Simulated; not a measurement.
# Magnetic state of CrTe2 from several starts, part 2 of 2

Wanted: the moments of CrTe2 and the energy of each order that was tried.

Plane-wave spin-polarised DFT; first run at PBEsol with U = 3.5 eV on Cr d; each input names its own settings.

So far, largest site moment (μB): step 2 (start 1: ferro +) 3.33; step 3 (start 2: antiferro q=(0,1/2,1/2) +−) 3.30; step 4 (run 3 (antiferro q=(0,0,1/2) +−)) 3.39; step 5 (run 4 (antiferro q=(0,1/2,0) +−)) 3.32.

### Step 6. Run 5 (ferro +)

Level of this step: PBEsol with U = 3.5 eV on Cr d; plane-wave spin-polarised DFT, collinear, PAW, self-consistent single point; PAW set soft_1.

The same order again, its shells started from the orbital state of the lowest run.

File input.yaml:

```yaml
crystal:
  lattice:
    - [3.8632595901, 0.0, 0.0]
    - [-1.9316297951, 3.3456809465, 0.0]
    - [0.0, 0.0, 6.1995532122]
  atoms:
    - { symbol: Cr, position: [0.0, 0.0, 0.5], spin: 3.0 }
    - { symbol: Te, position: [0.33333333, 0.66666667, 0.25212453] }
    - { symbol: Te, position: [0.66666667, 0.33333333, 0.74787547] }
magnetization:
  spin_polarized: true
kpoints:
  mp_grid: { grid: [8, 8, 6] }
hamiltonian:
  xc: pbesol
  hubbard:
    occupation_matrices:
      a0_more:
        matrix:
          - [0.9761, 0.0, 0.0, 0.0, 0.0]
          - [0.0, 0.7968, 0.0, 0.0, 0.1183]
          - [0.0, 0.0, 0.7968, 0.1183, 0.0]
          - [0.0, 0.0, 0.1183, 0.8975, 0.0]
          - [0.0, 0.1183, 0.0, 0.0, 0.8975]
      a0_less:
        matrix:
          - [0.0509, 0.0, 0.0, 0.0, 0.0]
          - [0.0, 0.178, 0.0, 0.0, -0.0847]
          - [0.0, 0.0, 0.178, -0.0847, 0.0]
          - [0.0, 0.0, -0.0847, 0.1135, 0.0]
          - [0.0, -0.0847, 0.0, 0.0, 0.1135]
    sites:
      - { site: 0, l: d, u_eff: 3.5, starting_ns: [{ spin: up, occupation_matrix: a0_more }, { spin: down, occupation_matrix: a0_less }] }
    projectors: ortho-atomic
  pseudopotentials: { kind: paw, paw: { folder: soft_1 }, xc_functional: pbe }
scf:
  occupations: { method: fermi_dirac, width: 0.05 }
  lower_state_search: "off"
checkpoint:
  write: ground.run
  compress: false
  write_wavefunctions: false
  write_every: 100000
```

On the command line:

```bash
$ dft run input.yaml --threads 4 --pin off --max-ram 8192MiB --backend cpu --events-out ev --progress --plain --runs-dir out
```

Numbers of over 12 decimals in the logs are rounded to 6 here.

The log of the run:

```text
[...]
Crystal: 3 atoms, lattice volume = 80.131 Å³
Basis set: ecut = 420 eV, 1557 PW (Γ)
Bands: 30, of which v1, the nominal top of the filled ones, is band 23 counted from 1 (22 counted from 0)
Symmetry: 12 space group operations
[...]
k-points: 50 of 384
[...]
Starting moments: Σ|m| = 3 μB on 1 of 3 sites
[...]
Free energy (F): -17150.640606 eV
[...]
Internal energy: -17150.626619 eV  (E = F + TS)
E sigma→0 (E₀):  -17150.633613 eV
Entropy (-TS):   -0.013987 eV (-4.662 meV/atom)
Fermi energy:    9.418884 eV
[...]
--- Specified on-site occupations, and those of the state reported ---
  electrons in the specified blocks: 4.9986 specified, 5.0047 found
[...]
Occupation matrices written to <dir>
[key lines of the parts left out:]
SCF converged after 12 iterations
Magnetization: 2.7581 μB (24.3791 up, 21.6209 down)
```

The job ended after 4.4 s (4 threads of Arm Neoverse V1, shared host; peak memory 0.5 GiB).

The run ends ferromagnetic, with moments up to 3.33 μB.

It ends on the same state as the earlier run of this order.

### Step 7. Run 6 (antiferro q=(0,1/2,1/2) +−)

An open shell under U can end in several orbital states, so this order is run again from the occupation matrices of the lowest run so far.

input.yaml: that of step 6 with these lines changed.

```diff
@@ -3,8 +3,11 @@
     - [3.8632595901, 0.0, 0.0]
-    - [-1.9316297951, 3.3456809465, 0.0]
-    - [0.0, 0.0, 6.1995532122]
+    - [-3.8632595902, 6.691361893, 0.0]
+    - [-1.9316297951, 3.3456809465, 6.1995532122]
   atoms:
-    - { symbol: Cr, position: [0.0, 0.0, 0.5], spin: 3.0 }
-    - { symbol: Te, position: [0.33333333, 0.66666667, 0.25212453] }
-    - { symbol: Te, position: [0.66666667, 0.33333333, 0.74787547] }
+    - { symbol: Cr, position: [0.0, 0.75, 0.5], spin: 3.0 }
+    - { symbol: Cr, position: [0.0, 0.25, 0.5], spin: -3.0 }
+    - { symbol: Te, position: [0.33333333, 0.20727107, 0.25212453] }
+    - { symbol: Te, position: [0.33333333, 0.70727107, 0.25212453] }
+    - { symbol: Te, position: [0.66666667, 0.79272893, 0.74787547] }
+    - { symbol: Te, position: [0.66666667, 0.29272893, 0.74787547] }
 magnetization:
@@ -12,3 +15,3 @@
 kpoints:
-  mp_grid: { grid: [8, 8, 6] }
+  mp_grid: { grid: [10, 5, 10] }
 hamiltonian:
@@ -33,2 +36,3 @@
       - { site: 0, l: d, u_eff: 3.5, starting_ns: [{ spin: up, occupation_matrix: a0_more }, { spin: down, occupation_matrix: a0_less }] }
+      - { site: 1, l: d, u_eff: 3.5, starting_ns: [{ spin: up, occupation_matrix: a0_less }, { spin: down, occupation_matrix: a0_more }] }
     projectors: ortho-atomic
```

The log of the run:

```text
[...]
Crystal: 6 atoms, lattice volume = 160.261 Å³
Basis set: ecut = 420 eV, 3105 PW (Γ)
Bands: 59, of which v1, the nominal top of the filled ones, is band 46 counted from 1 (45 counted from 0)
Symmetry: 4 space group operations
[...]
k-points: 141 of 500
[...]
Starting moments: Σ|m| = 6 μB on 2 of 6 sites
[...]
Free energy (F): -34301.114833 eV
[...]
Internal energy: -34301.092308 eV  (E = F + TS)
E sigma→0 (E₀):  -34301.103570 eV
Entropy (-TS):   -0.022525 eV (-3.754 meV/atom)
Fermi energy:    9.479706 eV
[...]
--- Specified on-site occupations, and those of the state reported ---
  electrons in the specified blocks: 9.9972 specified, 9.9860 found
[...]
Occupation matrices written to <dir>
[key lines of the parts left out:]
SCF converged after 13 iterations
Magnetization: 0.0000 μB (46.0000 up, 46.0000 down)
```

Elapsed: 23 s, on 4 threads; peak memory 2 GiB.

The run ends antiferromagnetic, with moments up to 3.30 μB, 27.7 meV an atom above the first run in free energy.

It ends on the same state as the earlier run of this order.

### Step 8. The states side by side

Lowest of the starts tried; no proof of the ground state. Ranking, by row:

```
               typed order        final state  order kept  energy over the lowest (meV an atom)  energy (meV a magnetic atom)  largest moment (μB)  net moment (μB a cell)  atoms
  antiferro q=(0,0,1/2) +-  antiferromagnetic         yes                                     0                             0                3.394                       0      6
                   ferro +      ferromagnetic         yes                                 13.41                         40.23                3.334                   2.758      3
  antiferro q=(0,1/2,0) +-  antiferromagnetic         yes                                 39.17                         117.5                3.321                       0      6
antiferro q=(0,1/2,1/2) +-  antiferromagnetic         yes                                 41.14                         123.4                  3.3                       0      6
```

### Step 9. Check by the couplings

Couplings from a run on the lowest state (constrained moments), the nearest shells, then any above a tenth of the largest J:

```
 pair  distance (Å)  mean J (meV)  range within the shell (meV)
Cr–Cr          3.86          11.4                             0
Cr–Cr          6.20         0.918                             0
Cr–Cr          6.69          2.05                             0
Cr–Cr          7.30        -0.194                             0
Cr–Cr          7.73        -0.317                             0
Cr–Cr          9.12         -1.27                           2.1
Cr–Cr          9.91        -0.134                             0
Cr–Cr         10.22        -0.396                             0
```

With E = −Σ J e·e over ordered pairs, summed pair by pair out to 11.59 Å, the orders cost (meV a magnetic atom):

```
               typed order  self-consistent  from the couplings
  antiferro q=(0,0,1/2) +-              0.0                 0.0
                   ferro +             40.2                34.7
  antiferro q=(0,1/2,0) +-            117.5               112.9
antiferro q=(0,1/2,1/2) +-            123.4               125.1
```

### Step 10. Summary of results

```yaml
lowest_state_found: antiferromagnetic (typed antiferro q=(0,0,1/2) +−)
largest_site_moment_in_that_state: 3.39 μB
net_moment_a_cell_in_that_state: 0 μB
next_state: ferromagnetic, 40.2 meV a magnetic atom higher
```

What this shows: Of the runs that finished, the antiferromagnetic state from the start «antiferro q=(0,0,1/2) +−» lies lowest, with moments up to 3.39 μB, 40 meV a magnetic atom below the next, a ferromagnetic state. The moments on Cr change by no more than 3 % between the orders, so they keep their size. The couplings rank the orders as the self-consistent runs do; the largest miss is 5.53 meV, on an order at 40.2 meV.

**Limits.** The k meshes of the cells are not all equivalent, which blurs small differences. Only free energies at a smearing of 0.05 eV are compared; with states at the Fermi level the differences shift at zero width. Only 4 distinct end states were reached, which is no proof of the ground state: further patterns and wavevectors are not in the ranking. The cell is a computed entry of a database, at its computed volume; whether it is the phase that this substance takes at low temperature was not checked, so the results belong to this structure alone. The program's own search for lower states was off in the run that this rests on. This state has no gap, for one spin at least. Whether the real crystal is a metal was not checked: correlation or a distortion that this level or cell lacks can open a gap in such compounds, and a U can create order in a metal.

[Logs and program files are shortened in this print: banners, set-up blocks, solver, clock and traceback lines can be left out without a mark of their own.]

[Logs are printed without paths, hosts, clocks, repeated set-up lines and the standing remarks that a program may print on its own settings, such as how far it seeks lower states.]

[Hosts, paths, dates, database ids (printed as entryN), source tags and the programs' standing remarks are cut or masked in the printed files.]

[Where a cell is said to come from a database of computed structures, the database is the Materials Project.]
